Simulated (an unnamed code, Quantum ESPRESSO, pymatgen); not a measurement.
# Which functional reproduces the cell of RuSe2?, part 2 of 2

The experiment: a structure determination of RuSe2 (doi:10.1107/S0108270190001925, 1990; from the Crystallography Open Database) gives coordinates of symmetry Pa-3 and, in the standard setting, a = 5.9336 Å; the temperature isn't stated. Of 1 other database entry left by a screen for date, conditions and known doubts (one for each paper, copies merged, outliers from papers on other subjects dropped), 1 agrees within 0.3 % on the edges; its volume differs by +0.1 %. The calculations give a static lattice, without the thermal and zero-point expansion that the measured cell holds, so a cell somewhat smaller than measured can be the better one. How near does each level of theory come, and at what cost?

Plane-wave DFT relaxations.

So far, conv a (Å): step 2 (PBEsol, the base run) 5.92; step 3 (LDA) 5.88; step 4 (PBEsol (QE, GBRV)) 5.91.

### 5. LDA (QE, GBRV)

Level of this step: DFT, LDA, plane waves, GBRV 1.5 ultrasoft potentials, scalar-relativistic, no spin, cell and ions relaxed at zero pressure, no thermal or zero-point expansion (Quantum ESPRESSO).

Another program, Quantum ESPRESSO, with other potentials tests how much of the LDA result belongs to the implementation.

pw.in reads:

```
&control
  calculation = 'vc-relax'
  pseudo_dir = './'
  outdir = './tmp'
  disk_io = 'none'
  tstress = .true.
  tprnfor = .true.
  forc_conv_thr = 3.89e-04
  etot_conv_thr = 1.0e-4
  nstep = 60
/
&system
  ibrav = 0
  nat = 12
  ntyp = 2
  ecutwfc = 40
  ecutrho = 240
  occupations = 'smearing'
  smearing = 'fd'
  degauss = 0.00367
/
&electrons
  conv_thr = 6.0e-08
  mixing_beta = 0.4
  electron_maxstep = 120
/
&ions
/
&cell
  press_conv_thr = 0.15
/
ATOMIC_SPECIES
  Ru 101.070 ru_lda_v1.2.uspp.F.UPF
  Se 78.971 se_lda_v1.uspp.F.UPF
CELL_PARAMETERS angstrom
  5.93360000 0.00000000 0.00000000
  0.00000000 5.93360000 0.00000000
  0.00000000 0.00000000 5.93360000
ATOMIC_POSITIONS crystal
  Ru 0.00000000 0.00000000 0.00000000
  Ru 0.50000000 0.00000000 0.50000000
  Ru 0.50000000 0.50000000 0.00000000
  Ru 0.00000000 0.50000000 0.50000000
  Se 0.38065000 0.38065000 0.38065000
  Se 0.11935000 0.61935000 0.88065000
  Se 0.88065000 0.11935000 0.61935000
  Se 0.61935000 0.88065000 0.11935000
  Se 0.61935000 0.61935000 0.61935000
  Se 0.88065000 0.38065000 0.11935000
  Se 0.11935000 0.88065000 0.38065000
  Se 0.38065000 0.11935000 0.88065000
K_POINTS automatic
  5 5 5 0 0 0
```

Run with:

```console
$ OMP_NUM_THREADS=1 mpirun -n 4 pw.x -nk 4 -in pw.in > pw.x.log
```

Numbers of over 12 decimals in the logs are rounded to 6 here.

The log of the run:

```text
[banner, memory and clock lines left out]
Program PWSCF v.7.5 starts

          URL

     Message from routine setup:
     using ibrav=0 with symmetry is DISCOURAGED, use correct ibrav instead

     G-vector sticks info

     bravais-lattice index     =            0
     lattice parameter (alat)  =      11.2129  a.u.
     unit-cell volume          =    1409.7802 (a.u.)^3
     number of atoms/cell      =           12
[...]
Computing stress (Cartesian axis) and pressure

     negative rho (up, down):  2.921E-01 0.000E+00
          total   stress  (Ry/bohr**3)                   (kbar)     P=        0.08
[...]
0.00000000   0.00000055   0.00000000            0.00        0.08        0.00
   0.00000000   0.00000000   0.00000055            0.00        0.00        0.08

     Message from routine punch:
     Nothing written, as per user request (disk_io='none')

     [... timings left out ...]
[key lines of the parts left out:]
!    total energy              =   -1123.71375522 Ry
the Fermi energy is    12.6997 ev
convergence has been achieved in  12 iterations
```

Conventional cell: a = 5.8799 Å (-0.91 %); volume 16.940 Å³ an atom.

LDA (QE, GBRV): volume error -2.7 %, against -2.7 % for LDA; the edges move by 0.01 % at most.

### 6. PBEsol-D3(BJ)

A dispersion term is added to PBEsol, to see how much it pulls the cell in.

input.yaml reads:

```yaml
crystal:
  lattice:
    - [5.9336, 0.0, 0.0]
    - [0.0, 5.9336, 0.0]
    - [0.0, 0.0, 5.9336]
  atoms:
    - { symbol: Ru, position: [0.0, 0.0, 0.0] }
    - { symbol: Ru, position: [0.5, 0.0, 0.5] }
    - { symbol: Ru, position: [0.5, 0.5, 0.0] }
    - { symbol: Ru, position: [0.0, 0.5, 0.5] }
    - { symbol: Se, position: [0.38065, 0.38065, 0.38065] }
    - { symbol: Se, position: [0.11935, 0.61935, 0.88065] }
    - { symbol: Se, position: [0.88065, 0.11935, 0.61935] }
    - { symbol: Se, position: [0.61935, 0.88065, 0.11935] }
    - { symbol: Se, position: [0.61935, 0.61935, 0.61935] }
    - { symbol: Se, position: [0.88065, 0.38065, 0.11935] }
    - { symbol: Se, position: [0.11935, 0.88065, 0.38065] }
    - { symbol: Se, position: [0.38065, 0.11935, 0.88065] }
kpoints:
  mp_grid: { grid: [5, 5, 5] }
scf:
  occupations: { method: fermi_dirac, width: 0.05 }
hamiltonian:
  xc: pbesol
  pseudopotentials: { kind: paw }
  dispersion: d3bj
relax:
  f_tol: 0.01
  max_steps: 60
  cell: { stress_tol: 0.02 }
output:
  forces: true
  stress: true
```

Run with:

```console
$ dft run input.yaml --threads 4 --pin off --max-ram 8192MiB --backend cpu --events-out ev --progress --plain --runs-dir out
```

The log of the run:

```text
[...]
Crystal: 12 atoms, lattice volume = 208.908 Å³
Basis set: ecut = 420 eV, 4067 PW (Γ), exchange–correlation on 80×80×80 points (8 copies of the dense FFT grid, shifted against one another)
Bands: 116, of which v1, the nominal top of the filled ones, is band 96 counted from 1 (95 counted from 0)
Symmetry: 24 space group operations
[...]
k-points: 11 of 125
[...]
- { symbol: Se, position: [0.378672, 0.378672, 0.378672] }
    - { symbol: Se, position: [0.121328, 0.621328, 0.878672] }
    - { symbol: Se, position: [0.878672, 0.121328, 0.621328] }
    - { symbol: Se, position: [0.621328, 0.878672, 0.121328] }
    - { symbol: Se, position: [0.621328, 0.621328, 0.621328] }
    - { symbol: Se, position: [0.878672, 0.378672, 0.121328] }
    - { symbol: Se, position: [0.121328, 0.878672, 0.378672] }
    - { symbol: Se, position: [0.378672, 0.121328, 0.878672] }
[key lines of the parts left out:]
SCF converged after 6 iterations
Free energy (F): -66670.950092 eV
Fermi energy:    15.206619 eV
P = ⅓ Tr σ = -0.0021 GPa (-0.021 kbar)
```

Run time: 15 s. Hardware: 4 threads; peak memory 0.85 GiB.

Conventional cell: a = 5.8655 Å (-1.15 %); volume 16.817 Å³ an atom.

PBEsol-D3(BJ): volume error -3.4 %, against -0.8 % for PBEsol; the edges move by 0.87 % at most.

### 7. Side by side

| run | Δa (%) | ΔV (%) | largest atom shift from the start (Å) | wall time |
| --- | --- | --- | --- | --- |
| PBEsol | -0.28 | -0.8 | 0.020 | 18 s |
| LDA | -0.89 | -2.7 | 0.022 | 18 s |
| PBEsol (QE, GBRV) | -0.33 | -1.0 | 0.020 | – |
| LDA (QE, GBRV) | -0.91 | -2.7 | 0.022 | – |
| PBEsol-D3(BJ) | -1.15 | -3.4 | 0.020 | 15 s |

Shifts are changes of fractional coordinates times the final cell. The unnamed code times are on 4 threads of Arm Neoverse V2, shared host.

### 8. Results

```json
{"measured volume": "17.409 Å³ an atom", "range over the levels shown, base settings": "-3.4 to -0.8 %", "a, PBEsol": "5.9169 Å (measured 5.9336 Å)"}
```

What this shows: Among the levels shown here at base settings, second runs of a level in another program or with other potentials apart, nearest the measured volume is PBEsol (-0.8 %) and furthest PBEsol-D3(BJ) (-3.4 %). Thermal and zero-point motion add to the measured volume, from a few tenths of a percent in stiff or open networks to a few percent in soft salts, soft metals and crystals of the lightest elements, and a static lattice lacks it, so the fair target lies somewhat below the measured value, by an amount that wasn't calculated. The order among levels that lie close together is therefore not settled, and convergence was looked at for the base level at most. PBEsol adds 1.8 points of volume to LDA, and both lie below the measurement. Dispersion changes the volume by -2.6 points in PBEsol-D3(BJ). PBEsol (QE, GBRV) lands -0.2 points from the PBEsol run in the unnamed code; its own cutoff and mesh weren't tested. LDA (QE, GBRV) lands 0.0 points from the LDA run in the unnamed code; its own cutoff and mesh weren't tested. No denser mesh or higher cutoff was run at the base level, so convergence in that isn't shown. Among the unnamed-code levels shown, wall times run from 15 s (PBEsol-D3(BJ)) to 18 s (PBEsol); they depend on the number of relaxation steps and on a shared host as well as on the functional. The series held 1 more run that this account leaves out. A further level at base settings is among them, so «nearest», «furthest» and the ranges hold for the levels shown alone.

[Logs are printed without paths, hosts, clocks, repeated set-up lines and the standing remarks that a program may print on its own settings, such as how far it seeks lower states.]

[Hosts, paths, dates, database ids (printed as entryN), source tags and the programs' standing remarks are cut or masked in the printed files.]

[Quantum ESPRESSO's closing line is left out.]
